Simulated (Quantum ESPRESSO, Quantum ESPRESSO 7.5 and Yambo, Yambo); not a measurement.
# A GW chain in Yambo: BaO2 (Cmmm)

How does a plane-wave GW calculation on BaO2 (Cmmm) run from the first input to the gap?

Calculated with Quantum ESPRESSO 7.5 and Yambo 5.3.0; LDA and many-body steps on it, plane waves.

## Step 1: Set-up

Symmetry: Cmmm, No. 65, orthorhombic system. The conventional cell has a = 3.875 Å, b = 7.921 Å, c = 3.664 Å, α = 90.00°, β = 90.00°, γ = 90.00°. Nearest to Ba lie 8 O at 2.77 Å. Nearest to O lie 1 O at 1.52 Å and 4 Ba at 2.77 Å. Farther neighbours and most contacts between anions are not listed.

The cell and positions are those that the Materials Project relaxed with its own functionals (PBE, PBE+U or r2SCAN), kept fixed. Spin-orbit coupling is left out unless a step names it.

## Step 2: Ground state

This step: Quantum ESPRESSO 7.5; DFT, LDA, plane waves, norm-conserving pseudopotentials.

The ground-state density comes first.

Contents of pw.in:

```
&control
  calculation = 'scf'
  prefix = 'x'
  outdir = 'o'
  pseudo_dir = 'pseudo'
/
&system
  ibrav = 0
  nat = 3
  ntyp = 2
  ecutwfc = 72.0
  nbnd = 16
  force_symmorphic = .true.
/
&electrons
  conv_thr = 1e-10
  electron_maxstep = 80
  mixing_beta = 0.5
/
ATOMIC_SPECIES
  Ba 137.33 Ba.upf
  O 15.999 O.upf
CELL_PARAMETERS angstrom
  1.9377000000 -3.9604690000 0.0000000000
  1.9377000000 3.9604690000 0.0000000000
  0.0000000000 0.0000000000 3.6637400000
ATOMIC_POSITIONS crystal
  Ba 0.0000000000 0.0000000000 0.0000000000
  O 0.4038530000 0.5961470000 0.5000000000
  O 0.5961470000 0.4038530000 0.5000000000
K_POINTS automatic
  6 6 6 0 0 0
```

Launch:

```sh
$ OMP_NUM_THREADS=1 mpirun -n 4 pw.x -nk 4 -in pw.in > pw.out
```

Output:

```text
Program PWSCF v.7.5 starts

     This program is part of the open-source Quantum ESPRESSO suite
     for quantum simulation of materials; please cite
         "P. Giannozzi et al., J. Phys.:Condens. Matter 21 395502 (2009);
         "P. Giannozzi et al., J. Phys.:Condens. Matter 29 465901 (2017);
         "P. Giannozzi et al., J. Chem. Phys. 152 154105 (2020);
     in publications or presentations arising from this work. More details at
     Message from routine setup:
     using ibrav=0 with symmetry is DISCOURAGED, use correct ibrav instead

     G-vector sticks info

     bravais-lattice index     =            0
     lattice parameter (alat)  =       8.3320  a.u.
     unit-cell volume          =     379.4761 (a.u.)^3
     number of atoms/cell      =            3
     number of atomic types    =            2
     number of electrons       =        22.00
     number of Kohn-Sham states=           16
     kinetic-energy cutoff     =      72.0000  Ry
     charge density cutoff     =     288.0000  Ry
     scf convergence threshold =      1.0E-10
     mixing beta               =       0.5000
     number of iterations used =            8  plain     mixing
     Exchange-correlation= SLA  PW   NOGX NOGC
                           (   1   4   0   0   0   0   0)

     celldm(1)=   8.331956  celldm(2)=   0.000000  celldm(3)=   0.000000
     celldm(4)=   0.000000  celldm(5)=   0.000000  celldm(6)=   0.000000

     crystal axes: (cart. coord. in units of alat)
               a(1) = (   0.439479  -0.898253   0.000000 )
               a(2) = (   0.439479   0.898253   0.000000 )
               a(3) = (   0.000000   0.000000   0.830953 )

     reciprocal axes: (cart. coord. in units 2 pi/alat)
               b(1) = (  1.137710 -0.556636  0.000000 )
               b(2) = (  1.137710  0.556636 -0.000000 )
               b(3) = ( -0.000000  0.000000  1.203437 )
     Pseudo is Norm-conserving + core correction, Zval = 10.0
     Generated using ONCVPSP code by D. R. Hamann
     Using radial grid of 1912 points,  6 beta functions with:
     Pseudo is Norm-conserving + core correction, Zval =  6.0
     Generated using ONCVPSP code by D. R. Hamann
     Using radial grid of  926 points,  5 beta functions with:
     Ba               10.00   137.33000     Ba( 1.00)
     O                 6.00    15.99900     O ( 1.00)

      8 Sym. Ops., with inversion, found

   Cartesian axes

     site n.     atom                  positions (alat units)
         1        Ba     tau(   1) = (   0.0000000   0.0000000   0.0000000  )
         2        O      tau(   2) = (   0.4394793   0.1727286   0.4154766  )
         3        O      tau(   3) = (   0.4394793  -0.1727286   0.4154766  )

     number of k points=    52
                       cart. coord. in units 2pi/alat
        k(    1) = (   0.0000000   0.0000000   0.0000000), wk =   0.0092593
        k(    2) = (   0.0000000   0.0000000   0.2005729), wk =   0.0185185
        k(    3) = (   0.0000000   0.0000000   0.4011457), wk =   0.0185185
        k(    4) = (   0.0000000   0.0000000  -0.6017186), wk =   0.0092593
        k(    5) = (   0.1896183   0.0927727   0.0000000), wk =   0.0370370
        k(    6) = (   0.1896183   0.0927727   0.2005729), wk =   0.0740741
        k(    7) = (   0.1896183   0.0927727   0.4011457), wk =   0.0740741
        k(    8) = (   0.1896183   0.0927727  -0.6017186), wk =   0.0370370
        k(    9) = (   0.3792366   0.1855454   0.0000000), wk =   0.0370370
        k(   10) = (   0.3792366   0.1855454   0.2005729), wk =   0.0740741
     [... 40 further rows ...]
        k(   51) = (  -1.1377099   0.0000000   0.4011457), wk =   0.0185185
        k(   52) = (  -1.1377099   0.0000000  -0.6017186), wk =   0.0092593

     Dense  grid:    31347 G-vectors     FFT dimensions: (  45,  45,  40)

     Initial potential from superposition of free atoms

     starting charge      21.9858, renormalised to      22.0000
     Starting wfcs are   13 randomized atomic wfcs +    3 random wfcs

     per-process dynamical memory:    35.3 Mb

     Self-consistent Calculation

     iteration #  1     ecut=    72.00 Ry     beta= 0.50

     total energy              =    -122.32046787 Ry
     estimated scf accuracy    <       0.41488025 Ry

     iteration #  2     ecut=    72.00 Ry     beta= 0.50

     total energy              =    -122.41153445 Ry
     estimated scf accuracy    <       0.10776576 Ry

     iteration #  3     ecut=    72.00 Ry     beta= 0.50

     total energy              =    -122.42962667 Ry
     estimated scf accuracy    <       0.00858674 Ry

     iteration #  4     ecut=    72.00 Ry     beta= 0.50

     total energy              =    -122.43036401 Ry
     estimated scf accuracy    <       0.00005956 Ry

     iteration #  5     ecut=    72.00 Ry     beta= 0.50

     total energy              =    -122.43037763 Ry
     estimated scf accuracy    <       0.00001310 Ry

     iteration #  6     ecut=    72.00 Ry     beta= 0.50

     total energy              =    -122.43037899 Ry
     estimated scf accuracy    <       0.00000054 Ry

     iteration #  7     ecut=    72.00 Ry     beta= 0.50

     total energy              =    -122.43037904 Ry
     estimated scf accuracy    <       0.00000005 Ry

     iteration #  8     ecut=    72.00 Ry     beta= 0.50

     total energy              =    -122.43037905 Ry
     estimated scf accuracy    <          9.2E-09 Ry

     iteration #  9     ecut=    72.00 Ry     beta= 0.50

     total energy              =    -122.43037905 Ry
     estimated scf accuracy    <          1.3E-10 Ry

     iteration # 10     ecut=    72.00 Ry     beta= 0.50

     End of self-consistent calculation

          k = 0.0000 0.0000 0.0000 (  3915 PWs)   bands (ev):

   -19.5603 -12.9852  -7.0478  -4.3729  -4.1962  -4.1523   1.2591   3.7650
     3.9794   6.0296   6.8104   9.1631  10.4505  11.4836  12.4133  13.8746

          k = 0.0000 0.0000 0.2006 (  3915 PWs)   bands (ev):

   -19.5056 -13.0737  -6.9933  -4.3137  -4.2834  -4.1920   1.3117   3.3518
     3.6416   6.1128   6.7420   9.7510  10.6991  11.4321  13.1450  13.5949

          k = 0.0000 0.0000 0.4011 (  3907 PWs)   bands (ev):

   -19.3914 -13.2591  -6.8772  -4.5129  -4.2802  -4.0901   1.4305   2.6363
     3.0021   6.2918   6.6359  10.1029  11.2108  12.1006  13.0421  13.0488

          k = 0.0000 0.0000-0.6017 (  3898 PWs)   bands (ev):

     [... further k-points ...]

     highest occupied, lowest unoccupied level (ev):     6.9555    9.1631

!    total energy              =    -122.43037905 Ry
     estimated scf accuracy    <          4.9E-12 Ry

     The total energy is the sum of the following terms:
     one-electron contribution =     -33.19829133 Ry
     hartree contribution      =      28.66920538 Ry
     xc contribution           =     -29.64620513 Ry
     ewald contribution        =     -88.25508797 Ry

     convergence has been achieved in  10 iterations

     XML data file, charge density, pseudopotentials, collected wavefunctions

=------------------------------------------------------------------------------=
   JOB DONE.
=------------------------------------------------------------------------------=
```

Run time: 11 s. Hardware: 4 MPI ranks of Arm Neoverse V2, shared host; peak memory 0.3 GiB; 45 s of CPU time.

Numbers from this step:

| Item | Value |
| --- | --- |
| total energy | -1665.7502 eV |
| gap | 2.208 eV |
| k of the valence top | -0.5, -0.5, -0.5 |
| k of the conduction bottom | 0, 0, 0 |
| least direct gap | 2.353 eV |

The gap is indirect, with the least direct gap 0.15 eV higher.

## Step 3: Bands along the symmetry lines

The cheap functional maps the bands first; the places of the edges decide which points the dearer methods must see.

Contents of pw.in:

```
&control
  calculation = 'bands'
  prefix = 'x'
  outdir = 'o'
  pseudo_dir = 'pseudo'
/
&system
  ibrav = 0
  nat = 3
  ntyp = 2
  ecutwfc = 72.0
  nbnd = 17
  force_symmorphic = .true.
/
&electrons
  conv_thr = 1e-9
  electron_maxstep = 80
  diago_full_acc = .true.
  diago_thr_init = 5e-6
/
ATOMIC_SPECIES
  Ba 137.33 Ba.upf
  O 15.999 O.upf
CELL_PARAMETERS angstrom
  1.9377000000 -3.9604690000 0.0000000000
  1.9377000000 3.9604690000 0.0000000000
  0.0000000000 0.0000000000 3.6637400000
ATOMIC_POSITIONS crystal
  Ba 0.0000000000 0.0000000000 0.0000000000
  O 0.4038530000 0.5961470000 0.5000000000
  O 0.5961470000 0.4038530000 0.5000000000
K_POINTS crystal
  92
  0.00000000 0.00000000 0.00000000 1
  -0.06250000 0.06250000 0.00000000 1
  -0.12500000 0.12500000 0.00000000 1
  -0.18750000 0.18750000 0.00000000 1
  -0.25000000 0.25000000 0.00000000 1
  -0.31250000 0.31250000 0.00000000 1
  -0.37500000 0.37500000 0.00000000 1
  -0.43750000 0.43750000 0.00000000 1
  -0.50000000 0.50000000 0.00000000 1
  -0.47623049 0.52376951 0.00000000 1
  -0.45246097 0.54753903 0.00000000 1
  -0.42869146 0.57130854 0.00000000 1
  -0.40492195 0.59507805 0.00000000 1
  -0.38115243 0.61884757 0.00000000 1
  -0.35738292 0.64261708 0.00000000 1
  -0.33361340 0.66638660 0.00000000 1
  -0.30984389 0.69015611 0.00000000 1
  0.30984389 0.30984389 0.00000000 1
  0.27111340 0.27111340 0.00000000 1
  0.23238292 0.23238292 0.00000000 1
  0.19365243 0.19365243 0.00000000 1
  0.15492195 0.15492195 0.00000000 1
  0.11619146 0.11619146 0.00000000 1
  0.07746097 0.07746097 0.00000000 1
  0.03873049 0.03873049 0.00000000 1
  0.00000000 0.00000000 0.00000000 1
  0.00000000 0.00000000 0.06250000 1
  0.00000000 0.00000000 0.12500000 1
  0.00000000 0.00000000 0.18750000 1
  0.00000000 0.00000000 0.25000000 1
  0.00000000 0.00000000 0.31250000 1
  0.00000000 0.00000000 0.37500000 1
  0.00000000 0.00000000 0.43750000 1
  0.00000000 0.00000000 0.50000000 1
  0.03873049 0.03873049 0.50000000 1
  0.07746097 0.07746097 0.50000000 1
  0.11619146 0.11619146 0.50000000 1
  0.15492195 0.15492195 0.50000000 1
  0.19365243 0.19365243 0.50000000 1
  0.23238292 0.23238292 0.50000000 1
  0.27111340 0.27111340 0.50000000 1
  0.30984389 0.30984389 0.50000000 1
  -0.30984389 0.69015611 0.50000000 1
  -0.33361340 0.66638660 0.50000000 1
  -0.35738292 0.64261708 0.50000000 1
  -0.38115243 0.61884757 0.50000000 1
  -0.40492195 0.59507805 0.50000000 1
  -0.42869146 0.57130854 0.50000000 1
  -0.45246097 0.54753903 0.50000000 1
  -0.47623049 0.52376951 0.50000000 1
  -0.50000000 0.50000000 0.50000000 1
  -0.50000000 0.50000000 0.43750000 1
  -0.50000000 0.50000000 0.37500000 1
  -0.50000000 0.50000000 0.31250000 1
  -0.50000000 0.50000000 0.25000000 1
  -0.50000000 0.50000000 0.18750000 1
  -0.50000000 0.50000000 0.12500000 1
  -0.50000000 0.50000000 0.06250000 1
  -0.50000000 0.50000000 0.00000000 1
  0.00000000 0.00000000 0.00000000 1
  0.00000000 0.06250000 0.00000000 1
  0.00000000 0.12500000 0.00000000 1
  0.00000000 0.18750000 0.00000000 1
  0.00000000 0.25000000 0.00000000 1
  0.00000000 0.31250000 0.00000000 1
  0.00000000 0.37500000 0.00000000 1
  0.00000000 0.43750000 0.00000000 1
  0.00000000 0.50000000 0.00000000 1
  0.00000000 0.50000000 0.06250000 1
  0.00000000 0.50000000 0.12500000 1
  0.00000000 0.50000000 0.18750000 1
  0.00000000 0.50000000 0.25000000 1
  0.00000000 0.50000000 0.31250000 1
  0.00000000 0.50000000 0.37500000 1
  0.00000000 0.50000000 0.43750000 1
  0.00000000 0.50000000 0.50000000 1
  0.00000000 0.43750000 0.50000000 1
  0.00000000 0.37500000 0.50000000 1
  0.00000000 0.31250000 0.50000000 1
  0.00000000 0.25000000 0.50000000 1
  0.00000000 0.18750000 0.50000000 1
  0.00000000 0.12500000 0.50000000 1
  0.00000000 0.06250000 0.50000000 1
  0.00000000 0.00000000 0.50000000 1
  -0.06250000 0.06250000 0.50000000 1
  -0.12500000 0.12500000 0.50000000 1
  -0.18750000 0.18750000 0.50000000 1
  -0.25000000 0.25000000 0.50000000 1
  -0.31250000 0.31250000 0.50000000 1
  -0.37500000 0.37500000 0.50000000 1
  -0.43750000 0.43750000 0.50000000 1
  -0.50000000 0.50000000 0.50000000 1
```

Output:

```text
[banner, memory and clock lines left out]
Program PWSCF v.7.5 starts

     Atomic positions and unit cell read from directory:
     o/x.save/

     Message from routine setup:
     using ibrav=0 with symmetry is DISCOURAGED, use correct ibrav instead

     G-vector sticks info

     bravais-lattice index     =            0
     lattice parameter (alat)  =       8.3320  a.u.
     unit-cell volume          =     379.4761 (a.u.)^3
     number of atoms/cell      =            3
     number of atomic types    =            2
     number of electrons       =        22.00
     number of Kohn-Sham states=           17
     kinetic-energy cutoff     =      72.0000  Ry
     charge density cutoff     =     288.0000  Ry
     Exchange-correlation= SLA  PW   NOGX NOGC
                           (   1   4   0   0   0   0   0)

     celldm(1)=   8.331956  celldm(2)=   0.000000  celldm(3)=   0.000000
     celldm(4)=   0.000000  celldm(5)=   0.000000  celldm(6)=   0.000000

     crystal axes: (cart. coord. in units of alat)
               a(1) = (   0.439479  -0.898253   0.000000 )
               a(2) = (   0.439479   0.898253   0.000000 )
               a(3) = (   0.000000   0.000000   0.830953 )

     reciprocal axes: (cart. coord. in units 2 pi/alat)
               b(1) = (  1.137710 -0.556636  0.000000 )
               b(2) = (  1.137710  0.556636 -0.000000 )
               b(3) = ( -0.000000  0.000000  1.203437 )
     Pseudo is Norm-conserving + core correction, Zval = 10.0
     Generated using ONCVPSP code by D. R. Hamann
     Using radial grid of 1912 points,  6 beta functions with:
     Pseudo is Norm-conserving + core correction, Zval =  6.0
     Generated using ONCVPSP code by D. R. Hamann
     Using radial grid of  926 points,  5 beta functions with:
     Ba               10.00   137.33000     Ba( 1.00)
     O                 6.00    15.99900     O ( 1.00)

      8 Sym. Ops., with inversion, found

   Cartesian axes

     site n.     atom                  positions (alat units)
         1        Ba     tau(   1) = (   0.0000000   0.0000000   0.0000000  )
         2        O      tau(   2) = (   0.4394793   0.1727286   0.4154766  )
         3        O      tau(   3) = (   0.4394793  -0.1727286   0.4154766  )

     number of k points=    92
                       cart. coord. in units 2pi/alat
        k(    1) = (   0.0000000   0.0000000   0.0000000), wk =   0.0217391
        k(    2) = (   0.0000000   0.0695795   0.0000000), wk =   0.0217391
        k(    3) = (   0.0000000   0.1391591   0.0000000), wk =   0.0217391
[...]
[... 80 further rows ...]
        k(   91) = (  -0.0000000   0.4870567   0.6017186), wk =   0.0217391
        k(   92) = (   0.0000000   0.5566362   0.6017186), wk =   0.0217391

     Dense  grid:    31347 G-vectors     FFT dimensions: (  45,  45,  40)

     The potential is recalculated from file :
     o/x.save/charge-density

     Starting wfcs are   13 randomized atomic wfcs +    4 random wfcs

     Band Structure Calculation

     End of band structure calculation

          k = 0.0000 0.0000 0.0000 (  3915 PWs)   bands (ev):

   -19.5603 -12.9852  -7.0478  -4.3729  -4.1962  -4.1523   1.2591   3.7650
     3.9794   6.0296   6.8104   9.1631  10.4505  11.4836  12.4133  13.8745
    14.7309

          k = 0.0000 0.0696 0.0000 (  3929 PWs)   bands (ev):

   -19.5587 -12.9831  -7.0707  -4.3762  -4.1938  -4.1586   1.3068   3.7666
[...]
14.7204

          k = 0.0000 0.1392 0.0000 (  3914 PWs)   bands (ev):

[...]
14.6914

          k =-0.0000 0.2087 0.0000 (  3908 PWs)   bands (ev):

[...]
k =-0.0000 0.4175 0.0000 (  3908 PWs)   bands (ev):

[...]
k =-0.0000 0.4871 0.0000 (  3930 PWs)   bands (ev):

[...]
k = 0.7050-0.0000 0.0000 (  3916 PWs)   bands (ev):

[...]
k = 0.5288-0.0000 0.0000 (  3926 PWs)   bands (ev):

[...]
k = 0.3525-0.0000 0.0000 (  3926 PWs)   bands (ev):

[...]
k = 0.5288-0.0000 0.6017 (  3920 PWs)   bands (ev):

[...]
k = 0.7050-0.0000 0.6017 (  3918 PWs)   bands (ev):

[...]
k =-0.0000 0.2087 0.6017 (  3888 PWs)   bands (ev):

[...]
k = 0.0000 0.3479 0.6017 (  3914 PWs)   bands (ev):

[...]
k =-0.0000 0.4175 0.6017 (  3916 PWs)   bands (ev):

[...]
k =-0.0000 0.4871 0.6017 (  3916 PWs)   bands (ev):

[...]
16.2584

          k = 0.0000 0.5566 0.6017 (  3912 PWs)   bands (ev):

   -19.2992 -13.2571  -7.2092  -4.7726  -4.6107  -4.0467   2.4113   2.4532
     2.4673   6.3877   6.9555   9.4137  12.4507  12.9231  14.7303  14.7989
    15.5759

     XML data file, pseudopotentials, collected wavefunctions
```

Elapsed: 7.4 s, on 4 MPI ranks; peak memory 0.24 GiB.

This step gave:

* gap: 2.208 eV
* k of the valence top: -0.5, 0.5, 0.5
* k of the conduction bottom: 0, 0, 0
* least direct gap: 2.353 eV

The gap is 2.208 eV, as in the run before at this level.

Electronic bands along the path, in eV, zero at the top of the highest filled band:

```csv
point,band 8,band 9,band 10,band 11,band 12,band 13,band 14,band 15
Γ,-3.19,-2.98,-0.93,-0.15,2.21,3.49,4.53,5.46
halfway,-3.17,-3.11,-0.56,-0.38,2.33,2.92,5.19,5.75
Y,-3.22,-3.13,-0.63,-0.21,2.42,2.80,5.03,7.52
halfway,-3.62,-3.48,-0.54,-0.23,2.93,3.13,5.53,6.35
C0,-4.14,-4.03,-0.33,-0.27,3.25,4.67,5.12,5.23
jump to Σ0,-4.14,-4.03,-0.33,-0.27,3.25,4.67,5.12,5.23
halfway,-3.87,-3.87,-0.63,-0.13,3.50,4.18,4.43,5.28
Γ,-3.19,-2.98,-0.93,-0.15,2.21,3.49,4.53,5.46
halfway,-3.98,-3.64,-0.76,-0.27,3.09,4.29,4.39,6.36
Z,-4.65,-4.26,-0.57,-0.36,3.12,4.06,5.76,5.82
halfway,-3.41,-3.20,-1.15,-1.07,3.90,4.20,6.16,6.50
A0,-3.04,-3.03,-1.25,-1.12,3.62,5.99,6.49,6.52
jump to E0,-3.04,-3.03,-1.25,-1.12,3.62,5.99,6.49,6.52
halfway,-3.98,-3.90,-0.83,-0.49,2.94,5.80,6.41,6.92
T,-4.50,-4.49,-0.57,0.00,2.46,5.50,5.97,7.77
halfway,-3.90,-3.87,-0.63,-0.11,2.70,4.05,6.17,6.64
Y,-3.22,-3.13,-0.63,-0.21,2.42,2.80,5.03,7.52
jump to Γ,-3.19,-2.98,-0.93,-0.15,2.21,3.49,4.53,5.46
halfway,-3.70,-3.69,-0.64,-0.17,3.08,3.51,5.04,5.93
S,-4.40,-4.17,-0.25,-0.20,2.54,4.58,5.36,7.16
halfway,-3.51,-3.48,-0.92,-0.70,3.25,4.95,6.64,6.83
R,-2.86,-2.79,-1.46,-1.12,3.90,5.03,6.30,6.69
halfway,-3.69,-3.52,-0.95,-0.92,3.99,4.18,5.85,6.31
Z,-4.65,-4.26,-0.57,-0.36,3.12,4.06,5.76,5.82
halfway,-4.54,-4.41,-0.54,-0.28,3.72,4.65,4.86,6.16
T,-4.50,-4.49,-0.57,0.00,2.46,5.50,5.97,7.77
```

The electronic bands as a text plot (rows in eV, shown from -8.0 to 6.0 only; labels by their first letter):

```
    5.7 |+ +   ++    + ++  ++++   + +++++ + +++   +      ++++  ++
    5.1 | +++++  ++++            +         +  ++++ +++++     +++
    4.5 |+       ++ +++++++     +       +   ++  +++     +     +
    3.9 |       +  ++++  + ++++++++      +     +     ++++++++++
    3.4 |++    ++++ +  ++ ++++++   ++       +++     +     ++++
    2.8 |  +++++     ++  +           ++ ++++ + +++++           ++
    2.2 |++++++        ++              +    +
    1.6 |
    1.0 |
    0.4 |
   -0.1 |*********************       **************        ** ***
   -0.7 |********  *************   *************  ****  *********
   -1.3 |                       ****                *****
   -1.9 |
   -2.5 |                        *
   -3.0 |******       ***       ****       ***      *****
   -3.6 |      **   ***  **   **    *    **  ***   *    **
   -4.2 |       ****      *****      ****      ****       *******
   -4.8 |   ******          **   ***********    ********   ******
   -5.4 |***      *****  ********            ***        ******
   -6.0 |              **                   *
   -6.5 |
   -7.1 |
   -7.7 |
         Γ   Y  C|Σ    Γ    Z     A|E T   Y|Γ    S    R     Z   T
```

(Continued in part 2 of 3.)

[Paths, hosts, dates, memory and timing lines, banners, echoed tables and standing remarks are left out of the program output.]

[Logs are printed without paths, hosts, clocks, repeated set-up lines and the standing remarks that a program may print on its own settings, such as how far it seeks lower states.]

[Runs of the session that timed out or met a known fault of the program may be left out.]

[Hosts, paths, dates, database ids (printed as entryN), source tags and the programs' standing remarks are cut or masked in the printed files.]
